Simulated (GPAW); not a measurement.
## Quasiparticle gap of Si3NiP4 (I-42m) in GPAW

Aim: the G0W0 gap of Si3NiP4 (I-42m) on LDA, step by step.

Program: GPAW 26.7.0. Level of theory: LDA and many-body steps on it, plane waves. Results are calculated unless marked as measured.

## Step 1: Starting point

Symmetry: I-42m, No. 121, tetragonal system. The conventional cell has a = 5.160 Å, b = 5.160 Å, c = 10.350 Å, α = 90.00°, β = 90.00°, γ = 90.00°. Nearest to Si lie 4 P at 2.24 Å. Nearest to Si lie 4 P at 2.28 Å. Nearest to Ni lie 4 P at 2.16 Å. Nearest to P lie 1 Ni at 2.16 Å and 3 Si at 2.24 to 2.28 Å. Farther neighbours are not listed.

The cell and positions come from the Crystallography Open Database and are kept as given unless a step says otherwise.

## Step 2: Ground state

This step: GPAW 26.7.0; DFT, LDA, plane waves, PAW.

The ground-state density comes first.

Input file run.py:

```python
import json
import numpy as np
from gpaw.mpi import world
from ase import Atoms
from gpaw import GPAW, PW, FermiDirac

atoms = Atoms(['Si', 'Si', 'Si', 'Ni', 'P', 'P', 'P', 'P'],
    cell=[[-2.5799000000, 2.5799000000, 5.1750000000],
      [2.5799000000, -2.5799000000, 5.1750000000],
      [2.5799000000, 2.5799000000, -5.1750000000]],
    scaled_positions=[[0.5000000000, 0.5000000000, 0.0000000000],
      [0.2500000000, 0.7500000000, 0.5000000000],
      [0.7500000000, 0.2500000000, 0.5000000000],
      [0.0000000000, 0.0000000000, 0.0000000000],
      [0.6386000000, 0.1242000000, 0.0000000000],
      [0.8758000000, 0.8758000000, 0.5144000000],
      [0.1242000000, 0.6386000000, 0.0000000000],
      [0.3614000000, 0.3614000000, 0.4856000000]],
    pbc=(True, True, True))
calc = GPAW(mode=PW(600),
    xc='LDA',
    kpts={'size': (6, 6, 6), 'gamma': True},
    occupations=FermiDirac(0.001),
    nbands=-10,
    convergence={'density': 1e-6, 'bands': -3},
    maxiter=100,
    txt='gs.txt')
atoms.calc = calc
res = {'energy': atoms.get_potential_energy()}
kpts = calc.get_ibz_k_points()
res['kpts'] = kpts
res['eigenvalues'] = [calc.get_eigenvalues(kpt=k) for k in range(len(kpts))]
res['n_electrons'] = calc.get_number_of_electrons()
calc.write('gs.gpw')

if world.rank == 0:
    with open('result.json', 'w') as f:
        json.dump(res, f, default=lambda x: x.tolist())
```

The run is started by

```bash
$ mpirun -n 4 gpaw python run.py
```

Numbers of over 12 decimals in the logs are rounded to 6 here.

Output:

```text
__  _  _
 | _ |_)|_||  |
 |__||  | ||/\| - 26.7.0

Input parameters:
  mode=PW(ecut=600.0),
  convergence={'density': 1e-06, 'bands': -3},
  kpts=MonkhorstPack(size=(6, 6, 6), gamma=True),
  maxiter=100,
  nbands=-10,
  occupations=Occupations(name='fermi-dirac', width=0.001, fixmagmom=False),
  xc=XC(name='LDA')
  [... matrices ...]
Diagonalizing LCAO Hamiltonian
Converting LCAO to pw mode

               P

           Si
         P
             Pi
                 Si
               P

           Ni

Atoms  # Å, Bohr magnetons
|   | symbol |         x |         y |        z |    initial magnetic moments |
| 0 |     Si |  0.000000 |  0.000000 | 5.175000 | ( 0.0000,  0.0000,  0.0000) |
| 1 |     Si |  2.579900 |  0.000000 | 2.587500 | ( 0.0000,  0.0000,  0.0000) |
| 2 |     Si |  0.000000 |  2.579900 | 2.587500 | ( 0.0000,  0.0000,  0.0000) |
| 3 |     Ni |  0.000000 |  0.000000 | 0.000000 | ( 0.0000,  0.0000,  0.0000) |
| 4 |      P | -1.327101 |  1.327101 | 3.947490 | ( 0.0000,  0.0000,  0.0000) |
| 5 |      P |  1.327101 |  1.327101 | 6.402510 | ( 0.0000,  0.0000,  0.0000) |
| 6 |      P |  1.327101 | -1.327101 | 3.947490 | ( 0.0000,  0.0000,  0.0000) |
| 7 |      P |  1.252799 |  1.252799 | 1.227510 | ( 0.0000,  0.0000,  0.0000) |

Unit cell  # Å
| periodic |         x |         y |         z |  lengths |     angles |
|      yes | -2.579900 |  2.579900 |  5.175000 | 6.331855 | 131.910791 |
|      yes |  2.579900 | -2.579900 |  5.175000 | 6.331855 | 131.910791 |
|      yes |  2.579900 |  2.579900 | -5.175000 | 6.331855 |  70.369960 |

Number of symmetries: 8
Symmetry operations  # r_c * U_cc + t_c -> r_c
|   | kind |            matrix            |
| 0 |  E   |  1, 0, 0,  0, 1, 0,  0, 0, 1 |
| 1 |  σ   |  1, 0, 0,  0, 1, 0, -1,-1,-1 |
| 2 |  σ   |  0, 1, 0,  1, 0, 0,  0, 0, 1 |
| 3 |  C2  |  0, 1, 0,  1, 0, 0, -1,-1,-1 |
| 4 |  C2  |  0, 0, 1, -1,-1,-1,  1, 0, 0 |
| 5 |  S4  |  0, 0, 1, -1,-1,-1,  0, 1, 0 |
| 6 |  S4  | -1,-1,-1,  0, 0, 1,  1, 0, 0 |
| 7 |  C2  | -1,-1,-1,  0, 0, 1,  0, 1, 0 |

BZ-sampling:
  Number of BZ points: 216
  Number of IBZ points: 30

  Monkhorst-Pack size: [6, 6, 6]
  Monkhorst-Pack shift: [0.083333, 0.083333, 0.083333]

K-points  # in reciprocal-cell coordinates
|     |                                coordinates |     weight |
|   0 | (  0.00000000,   0.00000000,   0.00000000) | 0.00462963 |
|   1 | (  0.16666667,  -0.16666667,   0.00000000) | 0.01851852 |
|   2 | (  0.16666667,  -0.16666667,   0.16666667) | 0.01851852 |
|   3 | (  0.16666667,   0.00000000,   0.00000000) | 0.03703704 |
|   4 | (  0.16666667,   0.16666667,  -0.16666667) | 0.00925926 |
|   5 | (  0.33333333,  -0.33333333,   0.00000000) | 0.01851852 |
|   6 | (  0.33333333,  -0.33333333,   0.16666667) | 0.03703704 |
|   7 | (  0.33333333,  -0.33333333,   0.33333333) | 0.01851852 |
|   8 | (  0.33333333,  -0.16666667,   0.00000000) | 0.07407407 |
|   9 | (  0.33333333,  -0.16666667,   0.16666667) | 0.03703704 |
| ... |                                            |            |
|  29 | (  0.50000000,   0.50000000,   0.50000000) | 0.00462963 |

Plane wave coefficients: 4618
Cutoff: 600.0 eV

Spin-components: 1 (collinear spins)
Bands:           34
Projectors:      41
Spin-degeneracy: 2
Datatype:        complex128

  Storage: CPU
  Wave functions: 74_892_480 bytes (18_723_120 per core)
  Projectors: 72_689_760 bytes (18_172_440 per core)
  [... matrices ...]
Parallelization:
  kpt:    4
  domain: 1
  band:   1

Density:
  Valence electrons: 48.0
  Components: 1
  Grid points: [36 36 36]
  Charge: 0.0  # |e|

Potential:
  Grid points: [36 36 36]

species:
  Si:
    name:    Silicon
    Z:       14.0
    valence: 4
    core:    10
    charge:  0.0  # [|e|]
    compensation charges:
      type: gauss
      rc: 0.33  # [Å]
      lmax: 2
    cutoffs:
      filter: 1.86  # [Å]
      core: 2.06  # [Å]
    projectors
    | kind |    occ | energy [eV] | rcut [Å] |
    |   3s |  2.000 |     -10.878 |    1.058 |
    |   3p |  2.000 |      -4.162 |    1.058 |
    |    s |        |      16.334 |    1.058 |
    |    p |        |      23.049 |    1.058 |
    |    d |        |       0.000 |    1.058 |

    Using partial waves for Si as LCAO basis

  Ni:
    name:    Nickel
    Z:       28.0
    valence: 16
    core:    12
    charge:  0.0  # [|e|]
    compensation charges:
      type: gauss
      rc: 0.36  # [Å]
      lmax: 2
    cutoffs:
      filter: 2.14  # [Å]
      core: 1.98  # [Å]
    projectors
    | kind |    occ | energy [eV] | rcut [Å] |
    |   4s |  2.000 |      -5.858 |    1.164 |
    |   3p |  6.000 |     -71.266 |    1.207 |
    |   4p |  0.000 |      -1.338 |    1.207 |
    |   3d |  8.000 |      -9.141 |    1.138 |
    |    s |        |      21.353 |    1.164 |
    |    d |        |      18.071 |    1.138 |

    Using partial waves for Ni as LCAO basis

  P:
    name:    Phosphorus
    Z:       15.0
    valence: 5
    core:    10
    charge:  0.0  # [|e|]
    compensation charges:
      type: gauss
      rc: 0.30  # [Å]
      lmax: 2
    cutoffs:
      filter: 1.69  # [Å]
      core: 1.81  # [Å]
    projectors
    | kind |    occ | energy [eV] | rcut [Å] |
    |   3s |  2.000 |     -14.015 |    0.953 |
    |   3p |  3.000 |      -5.596 |    0.953 |
    |    s |        |      13.197 |    0.953 |
    |    p |        |      21.615 |    0.953 |
    |    d |        |       0.000 |    0.953 |

    Using partial waves for P as LCAO basis

Reference energy: -101967.158649  # eV

eigensolver:
  PPCG
  Converge bands: -3
  niter=2

density mixing:
  MSR1-Mixer
  Pratt-step length: 0.05
  Maximum mixing coefficient: 0.75
  Old densities: 10
  SVD Regularization: 0.005
  Good broyden scale: 1.0
  Trust region scale: 1.0
  Backstep threshold: 4.0
  History deletion threshold: 6.0
  Fourier metric: weight=20.0, sigma=0.015

occupation numbers:
  Fermi-Dirac:
    width: 0.0010  # eV

poisson solver:
  ecut: 4800.0  # eV

xc functional:
  name: None

Initialization done in: 2.406 s

convergence criteria:
- Maximum integral of absolute [dens]ity change: 1e-06 electrons / valence electron
- Maximum [total energy] change in last 3 cyles: 0.0005 eV / valence electron
- Maximum integral of absolute [eigenst]ate change: 4e-08 eV^2 / valence electron
maximum number of iterations: 100

SCF iterations
|iter     |     time |      energy | eigst |  dens |
|iter:   1|  |  -55.529032 | +0.94 |       |
|iter:   2|  |  -54.186708 | -0.61 | -0.89 |
|iter:   3|  |  -53.008063 | -0.72 | -0.95 |
|iter:   4|  |  -52.970866 | -1.24 | -1.16 |
|iter:   5|  |  -52.653746 | -1.44 | -1.24 |
|iter:   6|  |  -52.652124 | -2.84 | -1.73 |
|iter:   7|  |  -52.651455c| -3.61 | -2.29 |
|iter:   8|  |  -52.651453c| -4.55 | -2.81 |
|iter:   9|  |  -52.651446c| -4.91 | -3.78 |
|iter:  10|  |  -52.651447c| -5.18 | -4.32 |
|iter:  11|  |  -52.651447c| -5.63 | -4.64 |
|iter:  12|  |  -52.651447c| -5.92 | -5.03 |
|iter:  13|  |  -52.651447c| -6.43 | -5.86 |
|iter:  14|  |  -52.651447c| -6.51 | -6.73c|
|iter:  15|  |  -52.651447c| -6.77 | -6.91c|
|iter:  16|  |  -52.651447c| -7.05 | -7.10c|
|iter:  17|  |  -52.651447c| -7.52c| -7.77c|

Converged in 17 steps
SCF loop duration: 35.383 s (2.081 s/step)
Energy contributions relative to reference atoms: (reference = -101967.158649)
  [... matrices ...]
Energy contributions:
  Kinetic:          55.188131
  Coulomb:         -46.337719
  Zero:             -0.121686
  External:          0.000000
  Xc:              -61.380173
  Entropy:          -0.000000
  Spinorbit:         0.000000
  ----------------------------
  Free energy:     -52.651447
  Extrapolated:    -52.651447

dipole moment: (-24.862103, -24.862103, 28.586987)  # |e|*Ang

Fermi level: 6.925
Eigenvalues  # (at kpt = [0.000, 0.000, 0.000])
| band index |      eig [eV] | occ [0-2] |
|          0 |       -56.351 |     2.000 |
|        ... |               |           |
|         16 |         3.584 |     2.000 |
|         17 |         3.821 |     2.000 |
|         18 |         3.821 |     2.000 |
|         19 |         4.614 |     2.000 |
|         20 |         5.223 |     2.000 |
|         21 |         6.474 |     2.000 |
|         22 |         6.903 |     2.000 |
|         23 |         6.903 |     2.000 |
|         24 |         7.414 |     0.000 |
[...]
|         28 |         9.163 |     0.000 |
|         29 |         9.294 |     0.000 |
|         30 |        10.331 |     0.000 |
|         31 |        10.331 |     0.000 |
|        ... |               |           |
|         33 |        12.233 |     0.000 |

Gap: 0.289 eV
Transition (v -> c):
  (s=0, k=0, n=23, [0.00, 0.00, 0.00]) -> (s=0, k=29, n=24, [0.50, 0.50, 0.50])
Direct/indirect transitions are different
Direct gap: 0.511 eV
Transition at: (s=0, k=0, n=23, [0.00, 0.00, 0.00])
# Writing to gs.gpw (mode='')
  [... matrices ...]
```

It took 39 s on 4 MPI ranks of Arm Neoverse V2, shared host; peak memory 1 GiB; 2.6 min of CPU time.

Numbers from this step:

```
total energy               : -52.6514 eV
gap                        : 0.2889 eV
k of the valence top       : 0, 0, 0
k of the conduction bottom : 0.5, 0.5, 0.5
least direct gap           : 0.5112 eV
```

The gap is indirect, with the least direct gap 0.22 eV higher.

## Step 3: Bands along the symmetry lines

The cheap functional maps the bands first; the places of the edges decide which points the dearer methods must see.

Input file run.py:

```python
import json
import numpy as np
from gpaw.mpi import world
from gpaw import GPAW

path = [[0.000000, 0.000000, 0.000000],
    [0.000000, 0.000000, 0.062500],
    [0.000000, 0.000000, 0.125000],
    [0.000000, 0.000000, 0.187500],
    [0.000000, 0.000000, 0.250000],
    [0.000000, 0.000000, 0.312500],
    [0.000000, 0.000000, 0.375000],
    [0.000000, 0.000000, 0.437500],
    [0.000000, 0.000000, 0.500000],
    [0.031250, 0.031250, 0.468750],
    [0.062500, 0.062500, 0.437500],
    [0.093750, 0.093750, 0.406250],
    [0.125000, 0.125000, 0.375000],
    [0.156250, 0.156250, 0.343750],
    [0.187500, 0.187500, 0.312500],
    [0.218750, 0.218750, 0.281250],
    [0.250000, 0.250000, 0.250000],
    [0.218750, 0.281250, 0.218750],
    [0.187500, 0.312500, 0.187500],
    [0.156250, 0.343750, 0.156250],
    [0.125000, 0.375000, 0.125000],
    [0.093750, 0.406250, 0.093750],
    [0.062500, 0.437500, 0.062500],
    [0.031250, 0.468750, 0.031250],
    [0.000000, 0.500000, 0.000000],
    [0.000000, 0.437500, 0.000000],
    [0.000000, 0.375000, 0.000000],
    [0.000000, 0.312500, 0.000000],
    [0.000000, 0.250000, 0.000000],
    [0.000000, 0.187500, 0.000000],
    [0.000000, 0.125000, 0.000000],
    [0.000000, 0.062500, 0.000000],
    [0.000000, 0.000000, 0.000000],
    [0.062500, 0.062500, -0.062500],
    [0.125000, 0.125000, -0.125000],
    [0.187500, 0.187500, -0.187500],
    [0.250000, 0.250000, -0.250000],
    [0.312500, 0.312500, -0.312500],
    [0.375000, 0.375000, -0.375000],
    [0.437500, 0.437500, -0.437500],
    [0.500000, 0.500000, -0.500000],
    [0.476517, 0.523483, -0.476517],
    [0.453033, 0.546967, -0.453033],
    [0.429550, 0.570450, -0.429550],
    [0.406067, 0.593933, -0.406067],
    [0.382583, 0.617417, -0.382583],
    [0.359100, 0.640900, -0.359100],
    [0.335617, 0.664383, -0.335617],
    [0.312133, 0.687867, -0.312133],
    [-0.312133, 0.312133, 0.312133],
    [-0.273117, 0.273117, 0.273117],
    [-0.234100, 0.234100, 0.234100],
    [-0.195083, 0.195083, 0.195083],
    [-0.156067, 0.156067, 0.156067],
    [-0.117050, 0.117050, 0.117050],
    [-0.078033, 0.078033, 0.078033],
    [-0.039017, 0.039017, 0.039017],
    [0.000000, 0.000000, 0.000000],
    [-0.000000, 0.000000, 0.500000],
    [-0.015533, 0.015533, 0.500000],
    [-0.031067, 0.031067, 0.500000],
    [-0.046600, 0.046600, 0.500000],
    [-0.062133, 0.062133, 0.500000],
    [-0.077667, 0.077667, 0.500000],
    [-0.093200, 0.093200, 0.500000],
    [-0.108733, 0.108733, 0.500000],
    [-0.124267, 0.124267, 0.500000],
    [0.500000, 0.500000, -0.124267],
    [0.500000, 0.500000, -0.171233],
    [0.500000, 0.500000, -0.218200],
    [0.500000, 0.500000, -0.265167],
    [0.500000, 0.500000, -0.312133],
    [0.500000, 0.500000, -0.359100],
    [0.500000, 0.500000, -0.406067],
    [0.500000, 0.500000, -0.453033],
    [0.500000, 0.500000, -0.500000]]
calc = GPAW('gs.gpw').fixed_density(kpts=path,
    symmetry='off',
    nbands=34,
    convergence={'bands': 30},
    txt='bands.txt')
res = {}
kpts = calc.get_ibz_k_points()
res['kpts'] = kpts
res['eigenvalues'] = [calc.get_eigenvalues(kpt=k) for k in range(len(kpts))]
res['n_electrons'] = calc.get_number_of_electrons()

if world.rank == 0:
    with open('result.json', 'w') as f:
        json.dump(res, f, default=lambda x: x.tolist())
```

The run is started by

```bash
$ mpirun -n 4 gpaw python run.py
```

Output:

```text
Diagonalizing LCAO Hamiltonian
Converting LCAO to pw mode
convergence criteria:
- Maximum integral of absolute [eigenst]ate change: 4e-08 eV^2 / valence electron
maximum number of iterations: 100

SCF iterations
|iter     |     time |      energy | eigst |  dens |
|iter:   1|  |             | +0.88 |       |
|iter:   2|  |             | -0.26 |       |
|iter:   3|  |             | -0.87 |       |
[...]
|iter:  14|  |             | -7.03 |       |
|iter:  15|  |             | -7.30 |       |
|iter:  16|  |             | -7.55c|       |
SCF steps: 16
  __  _  _
 | _ |_)|_||  |
 |__||  | ||/\| - 26.7.0

Input parameters:
  mode=PW(ecut=600.0),
  convergence={'bands': 30},
  gpts=array([36, 36, 36]),
  kpts=KPoints(kpts=array([[ 0.      ,  0.      ,  0.      ],
         [ 0.      ,  0.      ,  0.0625  ],
         [ 0.      ,  0.      ,  0.125   ],
         [ 0.      ,  0.      ,  0.1875  ],
[...]
[ 0.476517,  0.523483, -0.476517],
         [ 0.453033,  0.546967, -0.453033],
[...]
[ 0.406067,  0.593933, -0.406067],
         [ 0.382583,  0.617417, -0.382583],
[...]
[ 0.335617,  0.664383, -0.335617],
         [ 0.312133,  0.687867, -0.312133],
         [-0.312133,  0.312133,  0.312133],
         [-0.273117,  0.273117,  0.273117],
         [-0.2341  ,  0.2341  ,  0.2341  ],
         [-0.195083,  0.195083,  0.195083],
         [-0.156067,  0.156067,  0.156067],
         [-0.11705 ,  0.11705 ,  0.11705 ],
         [-0.078033,  0.078033,  0.078033],
         [-0.039017,  0.039017,  0.039017],
[...]
[-0.      ,  0.      ,  0.5     ],
         [-0.015533,  0.015533,  0.5     ],
         [-0.031067,  0.031067,  0.5     ],
         [-0.0466  ,  0.0466  ,  0.5     ],
         [-0.062133,  0.062133,  0.5     ],
         [-0.077667,  0.077667,  0.5     ],
         [-0.0932  ,  0.0932  ,  0.5     ],
         [-0.108733,  0.108733,  0.5     ],
         [-0.124267,  0.124267,  0.5     ],
         [ 0.5     ,  0.5     , -0.124267],
         [ 0.5     ,  0.5     , -0.171233],
         [ 0.5     ,  0.5     , -0.2182  ],
         [ 0.5     ,  0.5     , -0.265167],
         [ 0.5     ,  0.5     , -0.312133],
         [ 0.5     ,  0.5     , -0.3591  ],
         [ 0.5     ,  0.5     , -0.406067],
         [ 0.5     ,  0.5     , -0.453033],
         [ 0.5     ,  0.5     , -0.5     ]])),
  maxiter=100,
  nbands=34,
  occupations=Occupations(name='fermi-dirac', width=0.001, fixmagmom=False),
  parallel={},
  symmetry=Symmetry(point_group=False, time_reversal=False),
  xc=XC(name='LDA')
```

Wall time 81 s (4 MPI ranks); peak memory 1.3 GiB; 5.4 min of CPU time.

Numbers from this step:

| Quantity | Value |
| --- | --- |
| gap | 0.2889 eV |
| k of the valence top | 0, 0, 0 |
| k of the conduction bottom | 0.5, 0.5, -0.5 |
| least direct gap | 0.5112 eV |

The gap is 0.289 eV, as in the run before at this level.

The electronic bands at the labelled points (eV, zero at the top of the highest filled band):

| point | band 21 | band 22 | band 23 | band 24 | band 25 | band 26 | band 27 | band 28 |
| --- | --- | --- | --- | --- | --- | --- | --- | --- |
| Γ | -1.68 | -0.43 | 0.00 | 0.00 | 0.51 | 0.69 | 2.14 | 2.14 |
| halfway | -1.63 | -1.38 | -1.06 | -0.11 | 0.78 | 2.01 | 2.23 | 2.52 |
| X | -1.57 | -0.75 | -0.40 | -0.31 | 0.69 | 1.34 | 1.56 | 2.55 |
| halfway | -1.57 | -1.06 | -0.44 | -0.35 | 0.94 | 1.35 | 1.97 | 2.57 |
| P | -1.56 | -1.40 | -0.42 | -0.42 | 1.27 | 1.27 | 2.47 | 2.78 |
| halfway | -1.69 | -1.08 | -0.85 | -0.81 | 1.63 | 1.73 | 2.21 | 2.41 |
| N | -1.67 | -1.50 | -1.29 | -0.72 | 1.72 | 1.94 | 2.06 | 3.02 |
| halfway | -1.81 | -0.98 | -0.92 | -0.34 | 1.27 | 1.51 | 1.87 | 1.90 |
| Γ | -1.68 | -0.43 | 0.00 | 0.00 | 0.51 | 0.69 | 2.14 | 2.14 |
| halfway | -1.97 | -1.06 | -0.74 | -0.74 | 0.31 | 1.05 | 1.43 | 1.56 |
| M | -2.27 | -1.04 | -1.04 | -0.94 | 0.29 | 0.40 | 0.40 | 0.61 |
| halfway | -2.01 | -1.29 | -1.06 | -0.98 | 0.35 | 1.00 | 1.00 | 1.05 |
| S | -1.76 | -1.50 | -0.84 | -0.78 | 0.50 | 1.89 | 2.02 | 2.23 |
| jump to S0 | -1.76 | -1.50 | -0.84 | -0.78 | 0.50 | 1.89 | 2.02 | 2.23 |
| halfway | -1.79 | -0.95 | -0.88 | -0.76 | 1.34 | 1.78 | 2.15 | 2.26 |
| Γ | -1.68 | -0.43 | 0.00 | 0.00 | 0.51 | 0.69 | 2.14 | 2.14 |
| jump to X | -1.57 | -0.75 | -0.40 | -0.31 | 0.69 | 1.34 | 1.56 | 2.55 |
| halfway | -1.63 | -0.91 | -0.43 | -0.35 | 0.74 | 1.63 | 1.65 | 2.52 |
| R | -1.73 | -1.16 | -0.65 | -0.47 | 0.95 | 1.84 | 2.29 | 2.42 |
| jump to G | -1.73 | -1.16 | -0.65 | -0.47 | 0.95 | 1.84 | 2.29 | 2.42 |
| halfway | -1.86 | -1.45 | -1.13 | -0.90 | 0.92 | 0.98 | 1.28 | 1.50 |
| M | -2.27 | -1.04 | -1.04 | -0.94 | 0.29 | 0.40 | 0.40 | 0.61 |

## Step 4: Empty states on the mesh, 4×4×4 mesh, 233 bands

The sums over transitions need many empty states on a uniform mesh; this step solves for them.

Input file run.py:

```python
import json
import numpy as np
from gpaw.mpi import world
from gpaw import GPAW

calc = GPAW('gs.gpw').fixed_density(kpts={'size': (4, 4, 4), 'gamma': True},
    nbands=271,
    convergence={'bands': 233},
    txt='nscf.txt')
calc.write('full.gpw', mode='all')
res = {}
kpts = calc.get_ibz_k_points()
res['kpts'] = kpts
res['eigenvalues'] = [calc.get_eigenvalues(kpt=k) for k in range(len(kpts))]
res['n_electrons'] = calc.get_number_of_electrons()

if world.rank == 0:
    with open('result.json', 'w') as f:
        json.dump(res, f, default=lambda x: x.tolist())
```

The run is started by

```bash
$ mpirun -n 4 gpaw python run.py
```

Output:

```text
Diagonalizing LCAO Hamiltonian
Converting LCAO to pw mode
convergence criteria:
- Maximum integral of absolute [eigenst]ate change: 4e-08 eV^2 / valence electron
maximum number of iterations: 100

SCF iterations
|iter     |     time |      energy | eigst |  dens |
|iter:   1|  |             | +4.38 |       |
|iter:   2|  |             | +3.15 |       |
|iter:   3|  |             | +2.06 |       |
[...]
|iter:  14|  |             | -6.58 |       |
|iter:  15|  |             | -6.90 |       |
|iter:  16|  |             | -7.41c|       |
SCF steps: 16
  __  _  _
 | _ |_)|_||  |
 |__||  | ||/\| - 26.7.0

Input parameters:
  mode=PW(ecut=600.0),
  convergence={'bands': 233},
  gpts=array([36, 36, 36]),
  kpts=MonkhorstPack(size=(4, 4, 4), gamma=True),
  maxiter=100,
  nbands=271,
  occupations=Occupations(name='fermi-dirac', width=0.001, fixmagmom=False),
  parallel={},
  xc=XC(name='LDA')
# Writing to full.gpw (mode='all')
  [... matrices ...]

timing:  # [seconds]
  Total: 0.078  # ━━━━━━━━━━━━━━━━━━━━━━━━━━━━━━━━━━━━━━━━━━━━━━━━━━━━━━━━━━━
```

Wall time 3.4 min (4 MPI ranks); peak memory 1.5 GiB.

Numbers from this step:

```
gap                                                           : 0.2889 eV
k of the valence top                                          : 0, 0, 0
k of the conduction bottom                                    : 0.5, 0.5, 0.5
least direct gap                                              : 0.5112 eV
k points computed                                             : 13
lowest point of the top converged band, above the valence top : 65.4338 eV
```

On this mesh the gap is 0.289 eV.

(Continued in part 2 of 2.)

[Paths, hosts, dates, memory and timing lines, banners, echoed tables and standing remarks are left out of the program output.]

[Logs are printed without paths, hosts, clocks, repeated set-up lines and the standing remarks that a program may print on its own settings, such as how far it seeks lower states.]

[Runs of the session that timed out or met a known fault of the program may be left out.]

[Hosts, paths, dates, database ids (printed as entryN), source tags and the programs' standing remarks are cut or masked in the printed files.]
